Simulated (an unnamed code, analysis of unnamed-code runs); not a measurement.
# Charge state +1 of V_Si-V_Si in Si (Fd-3m), part 2 of 2

Wanted: the geometry of V_Si-V_Si at charge +1 in Si (Fd-3m), and the states that it brings. We take a cell of 64 host atoms with 2 Si taken out.

unnamed code; plane-wave PAW DFT, r2SCAN; relaxation and single points of a defect supercell at fixed charge in a uniform background.

So far: The structure; Relaxation, r2SCAN.

**3. Single point**

Level of this step: plane-wave PAW DFT, r2SCAN; single point of a charged defect supercell on the structure relaxed with r2SCAN (unnamed code).

Defect states can disperse in a cell of this size, so the energy is taken again at a 2×2×2 shifted mesh, on the relaxed structure. This run also reports how far each state near the gap is spread, and the spin density at the nuclei.

The sampling is now a 2×2×2 shifted mesh.

Input file qp1_M1.point/input.yaml:

```yaml
crystal:
  checkpoint: "../qp1_M1.relax_smeared.run"
  host: checkpoint
total_charge: 1
basis:
  ecutwfc: 500
  xc_grid: 2
hamiltonian:
  xc: r2scan
kpoints:
  mp_grid: { grid: [2, 2, 2], shift: [0.5, 0.5, 0.5] }
magnetization:
  spin_polarized: true
  initial_magnetization: 1
  spin_locking: { lock_magnetization: hard }
scf:
  occupations: { method: fermi_dirac, width: 0.01 }
  max_iter: 60
output:
  forces: true
  eigenvalues: true
  charged_corrections:
    epsilon: 13.23
    static_epsilon: 13.23
    defect_position: [0.4375, 0.4375, 0.5625]
  eigenstates: { localisation: true }
  populations: true
  efg: {}
checkpoint:
  read: "../qp1_M1.relax_smeared.run"
  write: "../qp1_M1.point.run"
  compress: false
  write_wavefunctions: false
  write_every: 100000
```

Started as:

```bash
$ dft run input.yaml --threads 4 --pin off --max-ram 8478MiB --backend cpu --events-out ev --progress --plain --runs-dir out
```

Numbers of over 12 decimals in the logs are rounded to 6 here.

What it wrote:

```text
[...]
crystal.checkpoint: the structure is that of <dir>, a `relax` run, at its step 8: its result, under r2scan at a charge of 1 e; 62 atoms read, 0 with a starting moment; crystal.structure_sha256 for this input is
[...]
Crystal: 62 atoms, lattice volume = 1290.932 Å³
Basis set: ecut = 500 eV, 32795 PW (Γ), exchange–correlation on 160×160×160 points (8 copies of the dense FFT grid, shifted against one another)
Bands: 186, of which v1, the nominal top of the filled ones, is band 124 counted from 1 (123 counted from 0)
Symmetry: 1 space group operations
[...]
k-points: 4 of 8 (time reversal used)
[...]
Stability of the state it starts from, as read at its close in the collinear treatment: not read, because the mixer in use, unlike msr1, does not test its closes by its own steps (another_mixer); its run was given moments
Starting moments: Σ|m| = 1 μB on 62 of 62 sites; this step starts from the density that it was given
[...]
SCF iter   1: F=—  HF=-39621.810542 eV  |F-HF|=—  |Δ(HF+E_count)|=         —  Δρ=1.21e-3 (↑1.19e-3 ↓1.21e-3)  dr2=1.04e-1  dr2_τ=2.16e-4  dr2_m=1.03e-3  M=1.000 μB ∫|m|=2.043 μB  β_m=1.20  ethr=4.44e-5  ⟨swp⟩=6.8  Hψ=10178  notcnv=0
[...]
spin=Collinear: Kerker preconditioning applied to the charge; magnetization (m = ρ↑ − ρ↓) channel mixes plain (no charge-response kernel on spin).
SCF iter   2: F=—  HF=-39621.812362 eV  |F-HF|=—  |Δ(HF+E_count)|=   1.82e-3  Δρ=9.19e-4 (↑8.86e-4 ↓9.19e-4)  dr2=6.33e-2  dr2_τ=3.86e-5  dr2_m=1.29e-4  M=1.000 μB ∫|m|=2.085 μB  β_m=1.20  ethr=4.21e-5  ⟨swp⟩=2.6  Hψ=2165  notcnv=0  κ⁻¹=1.0e0(r=1)
[...]
SCF iter  15: F=-39621.806721 eV  HF=-39621.806721 eV  |F-HF|=2.49e-9  |Δ(HF+E_count)|=   5.43e-9  Δρ=3.19e-7 (↑3.07e-7 ↓3.19e-7)  dr2=6.82e-9  dr2_τ=9.35e-12  dr2_m=1.67e-10  M=1.000 μB ∫|m|=2.305 μB  ethr=7.33e-12  ⟨swp⟩=4.1  Hψ=3601  notcnv=0
SCF 1 converged in 15 iterations: F = -39621.806721 eV  dr2 = 6.82e-9
[...]
this state was not tested for a lower state beside it, because the mixer in use, unlike msr1, does not test its closes by its own steps (another_mixer; see scf.mixing.algorithm and scf.lower_state_search)
SCF converged after 15 iterations
Magnetization: 1.0000 μB (124.0000 up, 123.0000 down)
Absolute magnetization: 2.3147 μB (∫|ρ↑−ρ↓|, with the PAW one-centre terms)
[...]
Per-site moments (μB) at R_I (Å): [(-0.000447999, 0.967585), (0.00785346, 0.967563), (0.00533608, 0.967772), [... 59 left out ...]
Free energy (F): -39621.806721 eV
[...]
Internal energy: -39621.803260 eV  (E = F + TS)
E sigma→0 (E₀):  -39621.804991 eV
Entropy (-TS):   -0.003461 eV (-0.056 meV/atom)
Fermi energy:    5.804627 (↑ 5.830072, ↓ 5.587828) eV
[...]
--- Forces (eV/Å), atoms counted from 1 ---
  atom   1  Si     0.02982780     0.02726996    -0.03074756
  atom   2  Si     0.01535793     0.06294647    -0.02445803
  [... 9 atoms left out ...]
  atom  12  Si     0.05114479     0.06983037     0.07966059
  [... 9 atoms left out ...]
  atom  22  Si     0.07902838    -0.07427940     0.05209853
  [... 3 atoms left out ...]
  atom  26  Si     0.05609551    -0.15843954    -0.05306995
  atom  27  Si    -0.03810722     0.04114003    -0.02974097
  atom  28  Si    -0.01453638     0.05490017     0.04934100
  [... 4 atoms left out ...]
  atom  33  Si     0.05209906    -0.05082996    -0.01229186
  [... 3 atoms left out ...]
  atom  37  Si    -0.05288982     0.15547333     0.05070307
  [... 3 atoms left out ...]
  atom  41  Si    -0.08094899     0.07311657    -0.05121534
  [... 1 atom left out ...]
  atom  43  Si     0.01176440    -0.05306305    -0.05162967
  [... 15 atoms left out ...]
  atom  59  Si    -0.05122053    -0.07025583    -0.07827411
  [... 3 atoms left out ...]
  max |Σ_I F_I| component: 3.32e-3 eV/Å
--- PAW observables at the nuclei: V_zz in 10²¹ V/m², potentials from the cell's mean, atoms counted from 1 ---
  [... 22 lines on atoms farther from the defect left out ...]
  atom  12  Si V_zz =    +6.015551   η = 0.1088   by run symmetry: allowed
            electrostatic potential = -1357.082135 V   contact ρ = 12792.140766 e/Å³   contact ρ_s (e/Å³): all electrons +1.428421, valence +1.336082
  [... 18 lines on atoms farther from the defect left out ...]
  atom  22  Si V_zz =    +5.999922   η = 0.1132   by run symmetry: allowed
[...]
atom  26  Si V_zz =    +6.631985   η = 0.1044   by run symmetry: allowed
[...]
atom  27  Si V_zz =    +1.258593   η = 0.2182   by run symmetry: allowed
[...]
atom  28  Si V_zz =    +1.356807   η = 0.3287   by run symmetry: allowed
[...]
atom  33  Si V_zz =    +1.347890   η = 0.3303   by run symmetry: allowed
[...]
atom  37  Si V_zz =    +6.593981   η = 0.1056   by run symmetry: allowed
[...]
atom  41  Si V_zz =    +5.994275   η = 0.1117   by run symmetry: allowed
[...]
atom  43  Si V_zz =    +1.356176   η = 0.3315   by run symmetry: allowed
[...]
atom  59  Si V_zz =    +6.015833   η = 0.1104   by run symmetry: allowed
[...]
--- Charged-cell corrections in eV (Makov–Payne, q = +1.000 e, ε = 13.230) ---
[...]
E_corr1          = +0.141807  (monopole, q²α_M/2εL)
[...]
--- Band table (eV; the first three rows and the last of 8) ---
[...]
[... further k-points left out ...]
--- Löwdin populations: 62 sites ---
  site symbol       q [e]    m [muB]
     0     Si      3.9444    -0.0010
     1     Si      3.9409     0.0177
  [... 9 atoms left out ...]
    11     Si      3.9536     0.3186
  [... 9 atoms left out ...]
    21     Si      3.9541     0.3126
  [... 3 atoms left out ...]
    25     Si      3.9386    -0.2216
    26     Si      3.9400    -0.0059
    27     Si      3.9398     0.0093
  [... 4 atoms left out ...]
    32     Si      3.9398     0.0094
  [... 3 atoms left out ...]
    36     Si      3.9394    -0.2208
  [... 3 atoms left out ...]
    40     Si      3.9544     0.3119
  [... 1 atom left out ...]
    42     Si      3.9398     0.0093
  [... 15 atoms left out ...]
    58     Si      3.9534     0.3187
  [... 3 atoms left out ...]
  spilling = 0.010138 (of n_electrons = 247.000000)
```

It took 6.3 min on 4 threads of Arm Neoverse V1, shared host; peak memory 6.3 GiB; 24 min of CPU time.

The column dr2 measures how far the density is from self-consistency, as an energy; F and HF (Harris–Foulkes) agree once it is small.

Under r2SCAN at a 2×2×2 shifted mesh the largest force component on this structure is 0.16 eV/Å, so it isn't at rest in these settings.

States next to the filling edge at the first k-point, on the run's own zero (eigenstates.tsv). The participation number counts the atoms that a state is spread over, of 62; bands count from 0.

```
spin  band  energy (eV)  occupation  participation  largest share on  share
down   117        4.718        1.00           49.1              Si55   0.04
down   118        4.874        1.00           54.5              Si37   0.03
down   119        4.918        1.00           37.8              Si37   0.07
down   120        5.028        1.00           29.8              Si26   0.10
down   121        5.259        1.00           53.0              Si31   0.03
down   122        5.390        1.00           59.5              Si12   0.03
down   123        6.074        0.00           10.0              Si12   0.21
down   124        6.130        0.00           16.9              Si22   0.14
down   125        6.230        0.00           16.0              Si12   0.15
down   126        6.788        0.00           13.7              Si22   0.16
down   127        6.966        0.00           60.0               Si9   0.02
  up   119        4.877        1.00           55.6              Si54   0.03
  up   120        5.006        1.00           32.1              Si41   0.09
  up   121        5.239        1.00           53.1              Si12   0.03
  up   122        5.340        1.00           54.5              Si59   0.04
  up   123        5.577        1.00           11.4              Si59   0.19
  up   124        5.828        0.54           18.3              Si12   0.12
  up   125        6.044        0.00           15.6              Si26   0.15
  up   126        6.676        0.00           14.1              Si26   0.16
  up   127        6.958        0.00           59.9               Si9   0.02
  up   128        6.996        0.00           59.8               Si1   0.02
  up   129        7.003        0.00           57.3              Si16   0.02
```

Valence electrons by atom (Löwdin), nearest atoms first, with the excess over far atoms of the same element, which can also hold differences between inequivalent host sites (the log counts sites from 0):

```
atom  distance from the centre (Å)  electrons  excess
Si37                          2.94      3.939  -0.003
Si26                          2.95      3.939  -0.004
Si22                          2.98      3.954   0.011
Si41                          2.98      3.954   0.012
Si59                          2.98      3.953   0.011
Si12                          2.99      3.954   0.011
Si43                          3.96      3.940  -0.003
Si33                          3.96      3.940  -0.003
```

The largest moments in the atoms' spheres: Si59 0.10, Si12 0.10, Si22 0.10, Si41 0.10, Si26 -0.07, Si37 -0.07 μB.

From the caveats of place-levels on the r2SCAN run of this state at a 2×2×2 shifted mesh, each cut to its opening words:

- charge +1 (1 μB): it parts from the run at its places by a charge that spreads by about 2.4 Å along one vector (1.9 Å or more is wide), by its potential at epsilon 13.23, taken [...]
- charge +1 (1 μB): its moments are held at its close (magnetization.spin_locking), by a field of 0.025 eV a Bohr magneton, and its energy and levels are of the state that this [...]
- charge +1 (1 μB): flagged: stability check not made

**4. Outcome**

```yaml
charge: +1
total_moment: 1.00 μB, locked in the input
energy_gained_in_the_first_finished_relaxation_of_this_state_as_set_up: 1.35 eV, from the randomly displaced start
largest_displacement_from_the_ideal_sites: 0.08 Å
atoms_nearest_to_the_centre: Si 2.94, Si 2.95, Si 2.98, Si 2.98, Si 2.98, Si 2.99 Å
correction_by_place_levels_image_charge_and_alignment_r2scan: -0.28 eV
states_at_the_filling_edge: filled in part
```

In words: At charge +1 the cell relaxes by 1.35 eV from its start (a figure that depends in part on that start) in its first finished relaxation; after the last one (r2SCAN) atoms stand up to 0.08 Å from the ideal sites. place-levels (r2SCAN) holds charge +1 at 1 μB, and puts (+1/0) at 0.04 eV above the valence top, with a gap of 0.77 eV. The energy fell by 1.345 eV from the randomly displaced start; against the sites as typed, Si37 ends farthest off, by 0.08 Å, once the mean shift is taken out. Against a neutral run at the same places, place-levels reads the difference in charge as wide (2.41 Å where it is widest against the cell, wide from 1.89 Å); the carrier so read can be that of either run. Under r2SCAN at a 2×2×2 shifted mesh, some levels at the filling edge are filled in part, under a smearing of 0.01 eV. Limits: r2SCAN makes the gap too small and tends to spread out bound carriers; force components of up to 0.16 eV/Å remain in a run at the final settings.

[Logs are printed without paths, hosts, clocks, repeated set-up lines and the standing remarks that a program may print on its own settings, such as how far it seeks lower states.]

[Hosts, paths, dates, database ids (printed as entryN), source tags and the programs' standing remarks are cut or masked in the printed files.]

[A defect's name tells the site on which it was built; relaxed atoms can leave that site.]

[For some hosts the program warned that the k-mesh of the response run may be too coarse for force constants and the static dielectric constant; such warnings are not shown here.]
